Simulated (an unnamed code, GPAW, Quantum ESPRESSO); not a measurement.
**Bands by layer and vacuum level of monolayer H-TaS2**

How far below the vacuum do the levels of monolayer H-TaS2 lie, and where along the normal do they sit? The plain 1×1 cell leaves out the charge-density wave that the real sheet forms. Spin–orbit coupling is left out of the bands unless a step names it.

Program: unnamed code, Quantum ESPRESSO 7.5 and GPAW 26.7.0. Level of theory: DFT, LDA, plane-wave PAW, default files, scalar-relativistic, in the first sound run; inputs show where later runs differ. Results are calculated unless marked as measured.

## (1) The structure

The structure is trigonal, space group R3m (No. 160). Conventional cell: a = 3.338 Å, b = 3.338 Å, c = 18.985 Å, α = 90.00°, β = 90.00°, γ = 120.00°. Nearest to Ta lie 6 S at 2.47 Å. Nearest to S lie 3 Ta at 2.47 Å. Nearest to S lie 3 Ta at 2.47 Å. Farther neighbours and most contacts between anions are not listed.

Structure file:

```cif
data_structure
_symmetry_space_group_name_H-M 'R3m:H'
_symmetry_Int_Tables_number 160
_cell_length_a 3.3376
_cell_length_b 3.3376
_cell_length_c 18.9852
_cell_angle_alpha 90.000
_cell_angle_beta 90.000
_cell_angle_gamma 120.000
_cell_volume 183.16
loop_
_atom_site_label
_atom_site_type_symbol
_atom_site_symmetry_multiplicity
_atom_site_Wyckoff_symbol
_atom_site_fract_x
_atom_site_fract_y
_atom_site_fract_z
_atom_site_occupancy
Ta1 Ta 3 a 0.66667 0.33333 0.16658 1
S1 S 3 a 0.33333 0.66667 0.24822 1
S2 S 3 a 0.33333 0.66667 0.08486 1
```

## (2) The crystal that the slab is cut from

The crystal itself, as given and without relaxation, is the reference for what the surface changes.

input.yaml reads:

```yaml
crystal:
  lattice:
    - [1.6688130158, 0.9634896439, 6.328413583]
    - [-1.6688130158, 0.9634896439, 6.328413583]
    - [0.0, -1.9269792878, 6.328413583]
  atoms:
    - { symbol: Ta, position: [0.16674899, 0.16674899, 0.16674899] }
    - { symbol: S, position: [0.41844593, 0.41844593, 0.41844593] }
    - { symbol: S, position: [0.58180508, 0.58180508, 0.58180508] }
kpoints:
  mp_grid: { grid: [14, 14, 14] }
scf:
  occupations: { method: fermi_dirac, width: 0.05 }
  n_extra_bands: 12
hamiltonian:
  xc: lda
  pseudopotentials: { kind: paw }
output:
  forces: true
  stress: true
  efg: { contact_densities: true }
  dos:
    projected: true
    de: 0.05
    e_range: [-30, 12]
    nscf_kmesh: { grid: [20, 20, 20] }
```

The run is started by

```
> dft run input.yaml --threads 8 --pin off --max-ram 14336MiB --backend cpu --events-out ev --progress --plain --runs-dir out
```

Numbers of over 12 decimals in the logs are rounded to 6 here.

What it wrote:

```text
basis.fft_grid_basis auto: the FFT boxes are laid along the combinations [[1, 0, -1], [0, 1, -1], [0, 0, 1]] of the cell's own vectors, 3.338, 3.338 and 6.615 Å long. The dense box has 24×24×45 points. Along the cell's own vectors, as sized, it would have 45×45×45, 3.52 times as many. Of the 6 symmetry operations that the crystal satisfies within crystal.symmetry.tolerance (time reversal apart; of a slab, those that  [...]
scf.n_extra_bands = 12 over 13 filled bands (N_el = 25.0): the run solves 25 bands
Ta: output.efg is read without spin–orbit coupling, which moves field gradients at and beside such atoms by some per cent and up to a factor of two; PAW files take it under magnetization.noncollinear and magnetization.spin_orbit
Engine: dft, x86_64-unknown-linux-gnu
Pseudopotentials: kind: paw
Pseudopotential: Ta, paw, valence charge 13, recommended cutoff 420 eV (normal), Ta.paw
Pseudopotential: S, paw, valence charge 6, recommended cutoff 420 eV (normal), S.paw
Functional definition: SPW92
  exchange = slater_x
  correlation = pw_c
Crystal: 3 atoms, lattice volume = 61.052 Å³
Basis set: ecut = 420 eV, 1215 PW (Γ), FFT grids on a1−a3, a2−a3, a3
Bands: 25, of which v1, the nominal top of the filled ones, is band 13 counted from 1 (12 counted from 0)
Symmetry: 6 space group operations
Space group: R3m (ITA 160), of the structure as read, at distance tolerance 3.9e-5 Å
k-points: 288 of 2744 (time reversal used)
Non-local potential: Ta, projectors of the file, l = 0: 3, l = 1: 2, l = 2: 2, l = 3: 1
Non-local potential: S, projectors of the file, l = 0: 2, l = 1: 2, l = 2: 2
PAW form: soft (Blöchl's): semilocal exchange-correlation on the pseudo side does not see the compensation charge
PAW frozen core: Ta, regenerated for the run's functional, and the local potential with it (the file was generated under x = pbe(κ = 0.804, μ = 0.219515), c = pbe(β = 0.066725))
PAW frozen core: S, regenerated for the run's functional, and the local potential with it (the file was generated under x = pbe(κ = 0.804, μ = 0.219515), c = pbe(β = 0.066725))
PAW one-centre angular grid: Ta, 590 points (default); XC on 64 Gauss nodes
PAW one-centre angular grid: S, 110 points (default); XC on 64 Gauss nodes
Initial density: superposition of atomic densities (neutral atoms: chi_scale 0, normalization atom), corrected by the library's trained network
Initial wavefunctions: pseudopotential atomic-orbital guess
Functional: x = slater, c = lda
SCF iter   1: F=—  HF=-11424.992462 eV  |F-HF|=—  |Δ(HF+E_count)|=         —  Δρ=7.59e-3  dr2=5.81e-2  ethr=1.77e-3  ⟨swp⟩=6.0  Hψ=39040  notcnv=0  defer=296
preconditioner: auto → LDOS  [metal: Δε(μ)=0.003 eV  Ē_g=12.887 eV  σ=0.050 eV  W_gap=0.01  n_scr=16 (ndim 8)  ℏωp=19.6 eV  f_vac=0.029  D(μ)=2.47/eV (n_scr^D=22)  β→1.0]
SCF iter   2: F=—  HF=-11424.984119 eV  |F-HF|=—  |Δ(HF+E_count)|=   8.34e-3  Δρ=2.25e-3  dr2=2.08e-3  ethr=2.32e-4  ⟨swp⟩=1.8  Hψ=10146  notcnv=0  defer=1854
SCF iter   3: F=—  HF=-11424.983905 eV  |F-HF|=—  |Δ(HF+E_count)|=   2.13e-4  Δρ=8.04e-4  dr2=1.27e-3  ethr=8.32e-6  ⟨swp⟩=2.1  Hψ=6994  notcnv=0  defer=1854
SCF iter   4: F=—  HF=-11424.983696 eV  |F-HF|=—  |Δ(HF+E_count)|=   2.09e-4  Δρ=2.27e-4  dr2=3.49e-5  ethr=5.07e-6  ⟨swp⟩=2.0  Hψ=6433  notcnv=0  defer=1854
SCF iter   5: F=—  HF=-11424.983688 eV  |F-HF|=—  |Δ(HF+E_count)|=   8.34e-6  Δρ=9.78e-5  dr2=7.89e-6  ethr=1.40e-7  ⟨swp⟩=2.0  Hψ=7589  notcnv=0  defer=1854
SCF iter   6: F=—  HF=-11424.983686 eV  |F-HF|=—  |Δ(HF+E_count)|=   2.23e-6  Δρ=2.06e-5  dr2=3.10e-7  ethr=3.16e-8  ⟨swp⟩=2.0  Hψ=7066  notcnv=0  defer=1854
SCF iter   7: F=-11424.983686 eV  HF=-11424.983686 eV  |F-HF|=5.60e-10  |Δ(HF+E_count)|=   3.10e-8  Δρ=3.89e-6  dr2=6.10e-9  ethr=4.00e-10  ⟨swp⟩=10.1  Hψ=34755  notcnv=0
SCF 1 converged in 7 iterations: F = -11424.983686 eV  dr2 = 6.10e-9
  greatest PAW one-centre occupation: 1.000 electrons in one spin orbital (limit 2), on the Ta atom at site 0 (counted from 0), in its partial waves of l = 0
NSCF: frozen V_eff on 781 k-points
SCF converged after 7 iterations
Free energy (F): -11424.983686 eV
Harris-Foulkes:  -11424.983686 eV  (|F-HF|=5.60e-10)
Internal energy: -11424.963810 eV  (E = F + TS)
E sigma→0 (E₀):  -11424.973748 eV
Entropy (-TS):   -0.019876 eV (-6.625 meV/atom)
Fermi energy:    8.555357 eV
--- Per-component energies (eV) ---
  E_band       = -215.309040
  E_kinetic    = 580.333989
  E_local      = -1593.362306  (includes V_loc(G=0)·N_el)
  E_nonlocal   = 78.758151
  E_hartree    = 613.902831
  E_xc         = -409.462862
  E_vxc        = -379.686011  (∫ρ·V_xc dr)
  E_paw        = -9286.442441  (= ΣΔE_a)
  E_vpaw       = -129.157327  (= ΣTr[D̂ρ^β])
  E_aug_tail   = 0.000155  (compensation charges beyond the density's cutoff)
  E_ewald      = -1409.256625
  E_core_change = 0.565298  (= ΣΔE_core)
  E_smearing   = -0.019876  (= −TS)
  E_closure    = -0.000000  (closes the sum)
  Σ components = -11424.983686   (vs F -11424.983686, Δ=0.00e0)
--- Forces (eV/Å), atoms counted from 1 ---
  atom   1  Ta     0.00000000     0.00000000    -0.00869612
  atom   2  S      0.00000000     0.00000000     0.28949697
  atom   3  S      0.00000000     0.00000000    -0.28079332
  max |Σ_I F_I| component: 7.53e-6 eV/Å
--- Stress (GPa, compression-positive) ---
       -6.030314       0.000000       0.000000
        0.000000      -6.030314      -0.000000
        0.000000      -0.000000      -4.078367
  P = ⅓ Tr σ = -5.3797 GPa (-53.797 kbar)
--- PAW observables at the nuclei: V_zz in 10²¹ V/m², potentials from the cell's mean, atoms counted from 1 ---
  atom   1  Ta V_zz =   -17.031858   η = 0.0000   by run symmetry: allowed
            electrostatic potential = -14487.242293 V   contact ρ = 8123660.165505 e/Å³
  atom   2  S  V_zz =    -4.176324   η = 0.0000   by run symmetry: allowed
            electrostatic potential = -1636.695099 V   contact ρ = 19606.063406 e/Å³
  atom   3  S  V_zz =    -4.122520   η = 0.0000   by run symmetry: allowed
            electrostatic potential = -1636.698937 V   contact ρ = 19606.074044 e/Å³
--- Band table (eV; the first three rows and the last of 288) ---
  k-point 0: bands = [... 9 lower, 7.2289, 7.2289, 8.1302, 9.2471, 11.7594, 11.7594, 11.9953, 11.9953, ... 8 higher]
  k-point 1: bands = [... 9 lower, 6.9755, 7.1096, 8.1805, 9.2360, 11.7355, 11.7968, 11.8971, 11.9661, ... 8 higher]
  k-point 2: bands = [... 9 lower, 6.4427, 6.8124, 8.1322, 9.1166, 11.4233, 11.8353, 11.8743, 12.3097, ... 8 higher]
  k-point 287: bands = [... 9 lower, 6.2442, 7.2638, 7.2638, 10.1180, 11.8182, 11.8182, 11.8946, 11.8946, ... 8 higher]
```

The job ended after 13 s (8 threads of Intel Xeon at 2.60GHz (Ice Lake), shared host; peak memory 0.89 GiB).

This run has no spin polarisation although its electron count is odd.

Numbers from this step:

* free energy: -11424.9837 eV
* energy at zero smearing: -11424.9737 eV
* smearing term TS: 0.01988 eV
* Fermi energy: 8.555 eV
* symmetry operations: 6
* pressure: -5.380 GPa
* zero of energy: Fermi level
* share of occupied states in no projected shell: 0.0118 of the occupied states in the window
* DOS at the Fermi level: 2.359 states/eV/cell

The DOS has structure finer than the step of the table below, so its rows give means over 1 eV, whole bins alone (the curve runs from -15.5 to 11.9 eV). Peaks (eV: height): total -11.8: 5.91, -3.7: 4.26, -2.8: 5.43, 3.2: 5.54; S 3p -4.1: 2.14, -3.7: 2.75, -2.8: 3.79, -1.4: 3.26; Ta 5d -2.8: 1.47, -0.1: 2.71, 3.2: 3.49, 3.8: 2.55; S 3s -11.8: 4.72; Ta 6s -5.0: 0.272, -4.1: 0.225, 7.0: 0.476, 8.2: 0.225.

* holds the states left over by the projection beside any projected weight of its own. DOS against E, zero at the Fermi level; means over each step; values in states/eV/cell:

| E (eV) | total | S 3p | Ta 5d | S 3s | Ta 6s | Ta 6p* |
| --- | --- | --- | --- | --- | --- | --- |
| -15 | 0 | 0 | 0 | 0 | 0 | 0 |
| -14 | 0.249 | 0.00742 | 0.00162 | 0.148 | 0.0904 | 8.6e-4 |
| -13 | 0.815 | 0.0335 | 0.0333 | 0.572 | 0.167 | 0.00841 |
| -12 | 2.94 | 0.0532 | 0.395 | 2.41 | 0.0479 | 0.0249 |
| -11 | 0 | 0 | 0 | 0 | 0 | 0 |
| -10 | 0 | 0 | 0 | 0 | 0 | 0 |
| -9 | 0 | 0 | 0 | 0 | 0 | 0 |
| -8 | 0 | 0 | 0 | 0 | 0 | 0 |
| -7 | 0 | 0 | 0 | 0 | 0 | 0 |
| -6 | 0.309 | 0.195 | 0.0604 | 0.0154 | 0.0333 | 0.00494 |
| -5 | 2.08 | 1.27 | 0.565 | 0.0672 | 0.145 | 0.0310 |
| -4 | 2.72 | 1.78 | 0.619 | 0.169 | 0.0946 | 0.0523 |
| -3 | 2.53 | 1.77 | 0.659 | 0.0418 | 0.0152 | 0.0483 |
| -2 | 2.48 | 1.75 | 0.642 | 0.0240 | 0.00943 | 0.0564 |
| -1 | 1.83 | 1.58 | 0.171 | 0.0415 | 0.00173 | 0.0339 |
| 0 | 1.75 | 0.415 | 1.23 | 0.0210 | 0.0230 | 0.0604 |
| 1 | 0.292 | 0.0764 | 0.198 | 0.00765 | 0.00135 | 0.00806 |
| 2 | 0.0528 | 0.00468 | 0.0421 | 1.9e-4 | 0.00393 | 0.00198 |
| 3 | 2.97 | 0.820 | 1.92 | 0.0461 | 0.0405 | 0.145 |
| 4 | 3.09 | 0.763 | 1.90 | 0.104 | 0.0647 | 0.258 |
| 5 | 1.86 | 0.642 | 0.869 | 0.0887 | 0.0803 | 0.177 |
| 6 | 0.837 | 0.147 | 0.140 | 0.0592 | 0.244 | 0.248 |
| 7 | 1.14 | 0.178 | 0.0592 | 0.0662 | 0.366 | 0.472 |
| 8 | 1.63 | 0.0951 | 0.0587 | 0.0256 | 0.146 | 1.30 |
| 9 | 2.47 | 0.0776 | 0.0733 | 0.0197 | 0.0844 | 2.21 |
| 10 | 2.28 | 0.0541 | 0.0754 | 0.0116 | 0.0629 | 2.08 |
| 11 | 2.52 | 0.0375 | 0.0425 | 0.00736 | 0.0589 | 2.37 |

This run's widths, added to any smearing of the DOS itself: Gaussian 0.2 eV, Lorentzian 0.05 eV plus 0.08 an eV of depth. The intensity by binding energy, zero at the Fermi level; values in % of the maximum within 13 eV:

| binding energy (eV) | 21.2 eV | 100 eV | 1486.7 eV | 2984.3 eV | 9251.7 eV |
| --- | --- | --- | --- | --- | --- |
| -1 | 0.992 | 1.32 | 1.16 | 1.04 | 1.05 |
| 0 | 58.8 | 30.4 | 58.8 | 58.8 | 58.6 |
| 1 | 23.4 | 51.2 | 24.5 | 17.9 | 14.7 |
| 2 | 52.5 | 68.9 | 52.6 | 45.3 | 41.4 |
| 3 | 54.3 | 74.0 | 55.8 | 47.9 | 44.3 |
| 4 | 44.7 | 66.8 | 51.0 | 44.4 | 45.1 |
| 5 | 39.2 | 51.4 | 42.7 | 38.1 | 39.7 |
| 6 | 6.97 | 10.4 | 8.40 | 7.47 | 8.15 |
| 7 | 1.56 | 2.81 | 2.60 | 2.38 | 2.71 |
| 8 | 0.755 | 2.02 | 2.19 | 2.06 | 2.51 |
| 9 | 0.457 | 2.30 | 2.85 | 2.74 | 3.48 |
| 10 | 0.310 | 3.92 | 5.31 | 5.16 | 6.67 |
| 11 | - | 11.7 | 16.6 | 16.2 | 20.9 |
| 12 | - | 48.6 | 69.0 | 67.5 | 87.5 |
| 13 | - | 23.3 | 32.0 | 31.6 | 43.6 |
| 14 | - | 8.49 | 11.6 | 11.6 | 16.8 |
| 15 | - | 2.92 | 3.98 | 3.94 | 5.52 |

The spectra weight each projected shell by its atomic cross section (Dirac–Hartree–Slater) and angular factor, for linear light with the analyser at 54.7° from the polarisation. Broadening, on top of any smearing of the DOS itself: a Gaussian of 0.2 eV and a Lorentzian of 0.05 eV plus 0.08 times the binding energy (full widths), Fermi edge at 300 K. The files freeze Ta 4f, so the spectra stop above those lines. Curves are cut 10 eV under the photon energy, above any shell that the free atom's threshold puts out of reach, or at the lower edge of the window: 10.9 eV at 21.2 eV, 15.6 eV at 100 eV, 15.6 eV at 1486.7 eV, 15.6 eV at 2984.3 eV and 15.6 eV at 9251.7 eV. Dipole terms alone, which is rough above 3 keV; no background, satellites or final-state effects.

Share of each shell in the spectrum's area (%), by photon energy:

| shell | 21.2 eV | 100 eV | 1486.7 eV | 2984.3 eV | 9251.7 eV |
| --- | --- | --- | --- | --- | --- |
| Ta 6s | 0.0 | 0.3 | 1.3 | 2.2 | 6.2 |
| Ta 5d | 65.5 | 13.0 | 45.1 | 51.1 | 46.1 |
| S 3s | 0.0 | 23.1 | 32.3 | 34.3 | 41.6 |
| S 3p | 34.2 | 63.6 | 21.1 | 12.0 | 5.2 |

At this lattice the functional leaves a pressure of -5.4 GPa, which narrows the bands against the functional's own equilibrium. At the Fermi level the DOS is 2.36 states/eV a cell, and on the broadened curves Ta 5d holds 73 % of the total there.

[end of part 1 of 8]

[Logs are printed without paths, hosts, clocks, repeated set-up lines and the standing remarks that a program may print on its own settings, such as how far it seeks lower states.]

[Hosts, paths, dates, database ids (printed as entryN), source tags and the programs' standing remarks are cut or masked in the printed files.]

[Maps of the electrostatic potential energy from the unnamed code leave out the sawtooth potential of an applied field or a dipole correction, so their vacuum need not be flat; work functions include it.]
